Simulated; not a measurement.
# The valence band of DyRuAsO as photoemission sees it, part 4 of 5

What would valence photoemission of DyRuAsO look like, and what sets its shape?

DFT, PBE, plane-wave PAW, default files, scalar-relativistic (the session's first sound run).

So far, absolute magnetization (μB): step 2 (self-consistent run, DOS and bands, PBE) 9.83; step 3 (with spin–orbit coupling, PBE spin-orbit) 9.61.

In doubt: a part-filled 4f shell, where there is one, can sit in one of many states, so energies may not be the lowest and differences between runs may mislead; derivatives with an open 4f shell can jump between states, which bears on forces and vibrations.

### 4. Antiparallel moments

This step: DFT, PBE+U, plane-wave PAW, default files, scalar-relativistic.

The spectrum can hang on the magnetic order, so an antiparallel start is tried.

The input, input.yaml:

```yaml
crystal:
  lattice:
    - [4.01728, 0.0, 0.0]
    - [0.0, 4.01728, 0.0]
    - [0.0, 0.0, 8.03272]
  atoms:
    - { symbol: Dy, position: [0.0, 0.5, 0.86843], spin: 5.0 }
    - { symbol: Dy, position: [0.5, 0.0, 0.13157], spin: -5.0 }
    - { symbol: Ru, position: [0.5, 0.5, 0.5], spin: 1.0 }
    - { symbol: Ru, position: [0.0, 0.0, 0.5], spin: -1.0 }
    - { symbol: As, position: [0.0, 0.5, 0.33253] }
    - { symbol: As, position: [0.5, 0.0, 0.66747] }
    - { symbol: O, position: [0.5, 0.5, 0.0] }
    - { symbol: O, position: [0.0, 0.0, 0.0] }
magnetization:
  spin_polarized: true
kpoints:
  mp_grid: { grid: [6, 6, 4] }
  band_path:
    path:
      - [[0.0, 0.0, 0.0], [0.0, 0.5, 0.0], [0.5, 0.5, 0.0], [0.0, 0.0, 0.0], [0.0, 0.0, 0.5], [0.0, 0.5, 0.5], [0.5, 0.5, 0.5], [0.0, 0.0, 0.5]]
      - [[0.0, 0.5, 0.0], [0.0, 0.5, 0.5]]
      - [[0.5, 0.5, 0.0], [0.5, 0.5, 0.5]]
    npoints: 10
scf:
  occupations: { method: fermi_dirac, width: 0.02 }
  n_extra_bands: 20
hamiltonian:
  xc: pbe
  pseudopotentials: { kind: paw }
  hubbard: [{ species: Ru, l: d, u_eff: 2 }, { species: Dy, l: f, u_eff: 6 }]
output:
  forces: true
  stress: true
  dos:
    projected: true
    de: 0.05
    e_range: [-30, 12]
    nscf_kmesh: { grid: [10, 10, 6] }
  fatbands: true
```

The run is started by

```console
> dft run input.yaml --threads 4 --pin off --max-ram 8192MiB --backend cpu --events-out ev --progress --plain --runs-dir out
```

Numbers of over 12 decimals in the logs are rounded to 6 here.

Log:

```text
[...]
Ru: projections on atomic orbitals take those of the free atom [Ar 3d10] 4s2 4p6 4d7 5s1, of charge +0.00 (hamiltonian.pseudopotentials.projection_atoms); the dataset's partial waves leave at most 8.1e-6 of an orbital's norm unspanned inside its sphere
As: projections on atomic orbitals take those of the free atom [Ar] 3d10 4s2 4p3, of charge +0.00 (hamiltonian.pseudopotentials.projection_atoms); the dataset's partial waves leave at most 1.7e-6 of an orbital's norm unspanned inside its sphere
O: projections on atomic orbitals take those of the free atom [He] 2s2 2p4, of charge +0.00 (hamiltonian.pseudopotentials.projection_atoms); the dataset's partial waves leave at most 1.9e-8 of an orbital's norm unspanned inside its sphere
[...]
Crystal: 8 atoms, lattice volume = 129.636 Å³
Basis set: ecut = 420 eV, 2547 PW (Γ), exchange–correlation on 54×54×108 points (8 copies of the dense FFT grid, shifted against one another)
Bands: 77, of which v1, the nominal top of the filled ones, is band 57 counted from 1 (56 counted from 0)
Symmetry: 4 space group operations
[...]
k-points: 48 of 144 (time reversal used)
[...]
Starting moments: Σ|m| = 12 μB on 4 of 8 sites
Starting magnetic order: antiferromagnet; an inversion exchanges its spin sublattices: spin-degenerate at every k-point
[...]
SCF iter   1: F=—  HF=-43813.035164 eV  |F-HF|=—  |Δ(HF+E_count)|=         —  Δρ=5.73e-2 (↑5.73e-2 ↓5.73e-2)  dr2=2.88e1  dr2_m=2.45e-1  M=-0.000 μB ∫|m|=10.531 μB  β_m=0.30  ethr=3.10e-3  ⟨swp⟩=5.8  Hψ=25343  notcnv=0  defer=377
[...]
SCF iter  38: F=-43819.752514 eV  HF=-43819.752514 eV  |F-HF|=2.83e-8  |Δ(HF+E_count)|=   5.28e-9  Δρ=1.35e-6 (↑1.35e-6 ↓1.33e-6)  dr2=3.39e-8  dr2_m=3.33e-10  M=0.000 μB ∫|m|=10.152 μB  ethr=8.77e-11  ⟨swp⟩=9.5  Hψ=36487  notcnv=0
SCF 1 converged in 38 iterations: F = -43819.752514 eV  dr2 = 3.39e-8
[...]
Symmetry: 2 space group operations
k-points: 60 of 144 (time reversal used)
[...]
SCF iter   6: F=-43819.753205 eV  HF=-43819.753205 eV  |F-HF|=5.52e-9  |Δ(HF+E_count)|=  5.09e-11  Δρ=1.25e-6 (↑1.20e-6 ↓1.25e-6)  dr2=6.36e-9  dr2_m=4.91e-11  M=0.000 μB ∫|m|=10.152 μB  ethr=5.45e-12  ⟨swp⟩=1.6  Hψ=32045  notcnv=0
SCF 2 converged in 6 iterations: F = -43819.753205 eV  dr2 = 6.36e-9
[...]
SCF converged after 38 iterations
Magnetization: 0.0000 μB (57.0000 up, 57.0000 down)
Absolute magnetization: 10.1493 μB (∫|ρ↑−ρ↓|, with the PAW one-centre terms)
[...]
Per-site moments (μB) at R_I (Å): [(4.916706, 0.936257), (-4.916706, 0.936257), (1.6173960751846687e-5, 0.997219), (-4.4166632069929345e-6, 0.997219), (0.00499398, 0.997219), (-0.00499452, 0.997219), (-6.571845100939036e-7, 0.936257), (6.696655616886376e-7, 0.936257)]
Free energy (F): -43819.752514 eV
[...]
Internal energy: -43819.747498 eV  (E = F + TS)
E sigma→0 (E₀):  -43819.750006 eV
Entropy (-TS):   -0.005017 eV (-0.627 meV/atom)
Fermi energy:    15.470963 eV
[...]
--- Forces (eV/Å), atoms counted from 1 ---
  atom   1  Dy    -0.00000000     0.00000000    -0.11240750
  atom   2  Dy     0.00000000     0.00000000     0.11240770
  atom   3  Ru    -0.00000000     0.00000000    -0.00000639
  atom   4  Ru     0.00000000     0.00000000     0.00000609
  atom   5  As     0.00000000     0.00000000     0.11462315
  atom   6  As    -0.00000000     0.00000000    -0.11462219
  atom   7  O     -0.00000000     0.00000000     0.00002540
  atom   8  O      0.00000000     0.00000000    -0.00002510
  max |Σ_I F_I| component: 1.16e-6 eV/Å
--- Stress (GPa, compression-positive) ---
        3.691802       0.000000       0.000000
        0.000000       3.691422      -0.000000
        0.000000      -0.000000       1.481816
  P = ⅓ Tr σ = 2.9550 GPa (29.550 kbar)
--- Band table (eV; the first three rows and the last of 96) ---
  k-point 0 ↑: bands = [... 53 lower, 15.0175, 15.6481, 15.7468, 15.7468, 16.6242, 16.7604, 17.1684, 17.1686, ... 16 higher]
  k-point 1 ↑: bands = [... 53 lower, 15.0922, 15.6474, 15.7799, 15.7799, 16.5301, 16.7495, 17.1602, 17.1604, ... 16 higher]
  k-point 2 ↑: bands = [... 53 lower, 15.1432, 15.6465, 15.8145, 15.8145, 16.5583, 16.7354, 17.1513, 17.1515, ... 16 higher]
  k-point 47 ↓: bands = [... 53 lower, 13.6271, 13.6789, 14.4634, 14.4635, 15.0163, 15.0627, 16.9390, 17.1482, ... 16 higher]
Occupation matrices written to <dir>
```

Wall time 16 min (4 threads of Arm Neoverse N1, shared host); peak memory 3.7 GiB; 62 min of CPU time.

Numbers from this step:

- free energy: -43819.7525 eV
- energy at zero smearing: -43819.7500 eV
- smearing term TS: 0.005017 eV
- Fermi energy: 15.47 eV
- absolute magnetization: 10.15 μB
- site moments: 4.917, -4.917, 1.62e-5, -4.42e-6, 0.004994, -0.004995, -6.57e-7, 6.70e-7 μB
- symmetry operations: 4
- pressure: 2.955 GPa
- share of occupied states in no projected shell: 0.0053 of the occupied states in the window
- DOS at the Fermi level: 1.946 states/eV/cell

The electronic bands at the labelled points (eV, zero at the Fermi level; # counts the bands kept):

```csv
point,up #27,up #29,up #30,up #31,down #27,down #29,down #30,down #31
Γ,0.21,0.31,1.18,1.32,0.21,0.31,1.18,1.32
halfway,-0.58,-0.40,1.31,1.58,-0.58,-0.40,1.31,1.58
X,-1.71,-1.00,1.40,1.58,-1.71,-1.00,1.40,1.58
halfway,-1.70,-0.82,0.59,0.64,-1.70,-0.82,0.59,0.64
M,-1.87,-0.88,-0.42,-0.38,-1.87,-0.88,-0.42,-0.38
halfway,-0.87,-0.58,1.11,1.57,-0.87,-0.58,1.11,1.57
Γ,0.21,0.31,1.18,1.32,0.21,0.31,1.18,1.32
halfway,0.21,0.34,1.09,1.31,0.21,0.34,1.09,1.31
Z,0.21,0.38,1.12,1.30,0.21,0.38,1.12,1.30
halfway,-0.60,-0.37,1.29,1.67,-0.60,-0.37,1.29,1.67
R,-1.70,-1.18,1.35,1.65,-1.70,-1.18,1.35,1.65
halfway,-1.62,-0.86,0.39,0.43,-1.62,-0.86,0.39,0.43
A,-1.76,-0.98,-0.42,-0.38,-1.76,-0.98,-0.42,-0.38
halfway,-0.83,-0.59,0.91,1.46,-0.83,-0.59,0.91,1.46
Z,0.21,0.38,1.12,1.30,0.21,0.38,1.12,1.30
jump to X,-1.71,-1.00,1.40,1.58,-1.71,-1.00,1.40,1.58
halfway,-1.70,-1.09,1.37,1.62,-1.70,-1.09,1.37,1.62
R,-1.70,-1.18,1.35,1.65,-1.70,-1.18,1.35,1.65
jump to M,-1.87,-0.88,-0.42,-0.38,-1.87,-0.88,-0.42,-0.38
halfway,-1.81,-0.93,-0.42,-0.38,-1.81,-0.93,-0.42,-0.38
A,-1.76,-0.98,-0.42,-0.38,-1.76,-0.98,-0.42,-0.38
```

Of the projections kept (Dy s, Dy d, Dy f, Ru s, Ru d, As s, As p, O s, O p, not projected), the largest for each band there; the rest of the weight can lie on other orbitals:

```csv
point,up #27,up #29,up #30,up #31,down #27,down #29,down #30,down #31
Γ,Ru d 0.99,Ru d 0.63,Dy s 0.25,Dy f 0.97,Ru d 0.99,Ru d 0.63,Dy s 0.25,Dy f 0.97
X,Ru d 0.91,Ru d 0.68,Dy f 0.94,Dy f 0.75,Ru d 0.91,Ru d 0.68,Dy f 0.94,Dy f 0.75
M,As p 0.75,Ru d 0.60,Ru d 0.99,Ru d 0.99,As p 0.75,Ru d 0.60,Ru d 0.99,Ru d 0.99
Γ,Ru d 0.99,Ru d 0.63,Dy s 0.25,Dy f 0.97,Ru d 0.99,Ru d 0.63,Dy s 0.25,Dy f 0.97
Z,Ru d 0.99,Ru d 0.59,As p 0.33,Dy f 0.95,Ru d 0.99,Ru d 0.59,As p 0.33,Dy f 0.95
R,Ru d 0.92,Ru d 0.75,Dy f 0.89,Dy f 0.92,Ru d 0.92,Ru d 0.75,Dy f 0.89,Dy f 0.92
```

Maxima picked by a test of local sharpness, so broad peaks and shoulders can be missing; peaks within 0.45 eV of a curve's cut are left out. Valence peaks, by row:

```csv
photon energy (eV),binding energy (eV),height (% of the maximum within 13 eV),main shell,its share (%)
21.2,8.6,10.87,Dy 4f,82.71
21.2,7.5,8.271,Dy 4f,65.38
21.2,4.85,92.37,O 2p,47.47
21.2,3.55,100,O 2p,40.26
21.2,0.95,63.98,Ru 4d,79.88
150,17.75,9.761,O 2s,94.03
150,11.15,5.56,As 4s,48.63
150,8.6,100,Dy 4f,99.49
150,7.5,60.35,Dy 4f,99.13
150,5.05,55.73,Dy 4f,77.78
150,3.6,17.85,O 2p,56.79
150,0.95,5.26,Ru 4d,60.2
1487,23.9,24.72,Dy 5p,96.76
1487,22.45,26.53,Dy 5p,96.94
1487,17.75,8.767,O 2s,78.18
1487,11.2,13.43,As 4s,63.95
1487,8.6,100,Dy 4f,99.2
1487,7.5,60.4,Dy 4f,98.76
1487,5.05,57.13,Dy 4f,75.65
1487,3.55,25.7,Ru 4d,58.13
1487,0.95,25.72,Ru 4d,86.09
5415,23.9,274.9,Dy 5p,98.94
5415,22.45,295.2,Dy 5p,99.01
5415,17.75,38.03,O 2s,65.51
5415,11.2,100,As 4s,88.02
5415,8.6,89,Dy 4f,94.19
5415,7.5,54.27,Dy 4f,92.89
5415,5.05,81.37,Dy 4f,44.9
5415,3.55,57.28,Ru 4d,43.57
5415,0.95,52.65,Ru 4d,70.24
5950,23.9,275.3,Dy 5p,99
5950,22.45,295.7,Dy 5p,99.07
5950,17.8,36.27,O 2s,63.98
5950,11.2,100,As 4s,88.84
5950,8.6,74.09,Dy 4f,93.14
5950,7.5,45.24,Dy 4f,91.73
5950,5.05,71.58,Dy 4f,42.01
5950,3.55,51.53,Ru 4d,41.8
5950,0.95,46.84,Ru 4d,68.15
```

Spectra as before, but with a recipe of its own (widths, and in some runs the light), which changes peak heights and what is resolved: Gaussian 0.2 eV, Lorentzian 0.2 eV plus 0.05 times the binding energy, linear light, analyser at 0°, Fermi edge at 77 K; some photon energies differ too.

The two runs compared:

```csv
quantity,this run,base run,difference
DOS at the Fermi level (states/eV/cell),1.9457,6.0632,-4.12
```

### 5. With a Hubbard U

Semilocal functionals spread d and f electrons too much; a Hubbard U localises them.

input.yaml, as its differences from that of step 4:

```diff
@@ -7,5 +7,5 @@
     - { symbol: Dy, position: [0.0, 0.5, 0.86843], spin: 5.0 }
-    - { symbol: Dy, position: [0.5, 0.0, 0.13157], spin: -5.0 }
+    - { symbol: Dy, position: [0.5, 0.0, 0.13157], spin: 5.0 }
     - { symbol: Ru, position: [0.5, 0.5, 0.5], spin: 1.0 }
-    - { symbol: Ru, position: [0.0, 0.0, 0.5], spin: -1.0 }
+    - { symbol: Ru, position: [0.0, 0.0, 0.5], spin: 1.0 }
     - { symbol: As, position: [0.0, 0.5, 0.33253] }
```

Log:

```text
Dy: projections on atomic orbitals take those of the free atom [Kr 4d10] 4f10 5s2 5p6 5d0 6s2, of charge +0.00 (hamiltonian.pseudopotentials.projection_atoms); the dataset's partial waves leave at most 3.1e-4 of an orbital's norm unspanned inside its sphere
Ru: projections on atomic orbitals take those of the free atom [Ar 3d10] 4s2 4p6 4d7 5s1, of charge +0.00 (hamiltonian.pseudopotentials.projection_atoms); the dataset's partial waves leave at most 8.1e-6 of an orbital's norm unspanned inside its sphere
As: projections on atomic orbitals take those of the free atom [Ar] 3d10 4s2 4p3, of charge +0.00 (hamiltonian.pseudopotentials.projection_atoms); the dataset's partial waves leave at most 1.7e-6 of an orbital's norm unspanned inside its sphere
O: projections on atomic orbitals take those of the free atom [He] 2s2 2p4, of charge +0.00 (hamiltonian.pseudopotentials.projection_atoms); the dataset's partial waves leave at most 1.9e-8 of an orbital's norm unspanned inside its sphere
scf.n_extra_bands = 20 over 57 filled bands (N_el = 114.0): the run solves 77 bands
Engine: dft, aarch64-unknown-linux-gnu
Pseudopotentials: kind: paw
Pseudopotential: Dy, paw, valence charge 20, recommended cutoff 420 eV (normal), Dy.paw
Pseudopotential: Ru, paw, valence charge 16, recommended cutoff 420 eV (normal), Ru.paw
Pseudopotential: As, paw, valence charge 15, recommended cutoff 420 eV (normal), As.paw
Pseudopotential: O, paw, valence charge 6, recommended cutoff 420 eV (normal), O.paw
Functional definition: PBE
  parameter kappa = 0.804
  parameter beta = 0.066725
  exchange = pbe_x(kappa = kappa, mu = beta*pi^2/3)
  correlation = pbe_c(beta = beta)
Crystal: 8 atoms, lattice volume = 129.636 Å³
Basis set: ecut = 420 eV, 2547 PW (Γ), exchange–correlation on 54×54×108 points (8 copies of the dense FFT grid, shifted against one another)
Bands: 77, of which v1, the nominal top of the filled ones, is band 57 counted from 1 (56 counted from 0)
Symmetry: 16 space group operations
Space group: P4/nmm (ITA 129), of the structure as read, at distance tolerance 5.1e-5 Å
Magnetic group: BNS 129.411 (UNI 1071), of the structure as read, at distance tolerance 5.1e-5 Å
k-points: 30 of 144
Non-local potential: Dy, projectors of the file, l = 0: 3, l = 1: 2, l = 2: 2, l = 3: 3
Non-local potential: Ru, projectors of the file, l = 0: 3, l = 1: 2, l = 2: 2, l = 3: 1
Non-local potential: As, projectors of the file, l = 0: 2, l = 1: 2, l = 2: 3, l = 3: 1
Non-local potential: O, projectors of the file, l = 0: 2, l = 1: 2, l = 2: 1
PAW form: soft (Blöchl's): semilocal exchange-correlation on the pseudo side does not see the compensation charge
[...]
Magnetization: 10.1910 μB (62.0955 up, 51.9045 down)
Absolute magnetization: 10.2966 μB (∫|ρ↑−ρ↓|, with the PAW one-centre terms)
Spin contamination: 0.0118 ħ² per cell (⟨S²⟩ above its minimum at these occupations)
Per-site moments (μB) at R_I (Å): [(4.917454, 0.936257), (4.917454, 0.936257), (0.064781, 0.997219), (0.064781, 0.997219), (-0.00593892, 0.997219), (-0.00593892, 0.997219), (-0.014248, 0.936257), (-0.014248, 0.936257)]
Free energy (F): -43819.749660 eV
Harris-Foulkes:  -43819.749660 eV  (|F-HF|=1.03e-8)
Internal energy: -43819.745903 eV  (E = F + TS)
E sigma→0 (E₀):  -43819.747782 eV
Entropy (-TS):   -0.003757 eV (-0.470 meV/atom)
Fermi energy:    15.474352 eV
--- Per-component energies (eV) ---
  E_band       = -572.271366
  E_kinetic    = 2350.902380
  E_local      = -13172.581562  (includes V_loc(G=0)·N_el)
  E_nonlocal   = 947.251328
  E_hartree    = 5654.810463
  E_xc         = -1067.518258
  E_vxc        = -1264.703317  (∫ρ·V_xc dr)
  E_hubbard    = 4.178736  (on-site DFT+U / exact-exchange correction)
  E_vhub       = -60.929010  (the Hubbard potential's part of the band-sum identity)
  E_paw        = -24703.772050  (= ΣΔE_a)
  E_vpaw       = -681.838288  (= ΣTr[D̂ρ^β])
  E_aug_tail   = 0.004551  (compensation charges beyond the density's cutoff)
  E_ewald      = -13833.021491
  E_smearing   = -0.003757  (= −TS)
  E_closure    = -0.000000  (closes the sum)
  Σ components = -43819.749660   (vs F -43819.749660, Δ=0.00e0)
--- Forces (eV/Å), atoms counted from 1 ---
  atom   1  Dy     0.00000000     0.00008701    -0.11543007
  atom   2  Dy    -0.00000000     0.00008701     0.11543007
  atom   3  Ru    -0.00000000     0.00001222    -0.00000384
  atom   4  Ru     0.00000000     0.00001222     0.00000384
  atom   5  As    -0.00000000    -0.00001056     0.09761382
  atom   6  As     0.00000000    -0.00001056    -0.09761382
  atom   7  O     -0.00000000    -0.00008826     0.00000201
  atom   8  O      0.00000000    -0.00008826    -0.00000201
  max |Σ_I F_I| component: 8.07e-7 eV/Å
--- Stress (GPa, compression-positive) ---
        3.659741      -0.000000      -0.000000
       -0.000000       3.659689      -0.000000
       -0.000000      -0.000000       1.608754
  P = ⅓ Tr σ = 2.9761 GPa (29.761 kbar)
--- Band table (eV; the first three rows and the last of 96) ---
  k-point 0 ↑: bands = [... 53 lower, 12.4266, 12.4266, 12.8271, 12.8271, 14.0885, 15.0143, 15.6084, 15.6845, ... 16 higher]
  k-point 1 ↑: bands = [... 53 lower, 12.2658, 12.2658, 12.9463, 12.9463, 14.1893, 15.0835, 15.6078, 15.7144, ... 16 higher]
  k-point 2 ↑: bands = [... 53 lower, 12.1415, 12.1415, 13.0245, 13.0245, 14.2967, 15.1264, 15.6069, 15.7454, ... 16 higher]
  k-point 47 ↓: bands = [... 53 lower, 15.1010, 16.9417, 16.9417, 17.0693, 17.0693, 17.2294, 17.2294, 17.4378, ... 16 higher]
Occupation matrices written to <dir>
Error: SIGTERM received: cancelled by the caller ahead of an NSCF pass, in an analysis behind the self-consistent cycle: that cycle's result was reported, and what else the deck asks for behind it is given out only as far as it was finished by then, or is formed of that: a resume of the run directory makes the rest
Name the folder of runs with --runs-dir
[key lines of the parts left out:]
SCF converged after 2 iterations
```

It took 30 min on 4 threads; peak memory 3.7 GiB.

The run was cut off at the time limit after its SCF cycle had converged; no result of it is taken.

The program's message: “Error: SIGTERM received: cancelled by the caller ahead of an NSCF pass, in an analysis behind the self-consistent cycle: that cycle's result was reported, and what else the deck asks for behind it is …”

(Continued in part 5 of 5.)

[Logs are printed without paths, hosts, clocks, repeated set-up lines and the standing remarks that a program may print on its own settings, such as how far it seeks lower states.]

[Hosts, paths, dates, database ids (printed as entryN), source tags and the programs' standing remarks are cut or masked in the printed files.]

[Maps of the electrostatic potential energy from the program leave out the sawtooth potential of an applied field or a dipole correction, so their vacuum need not be flat; work functions include it.]

[Peak lists hold at most the 14 tallest peaks of each spectrum; further lines can be left out.]
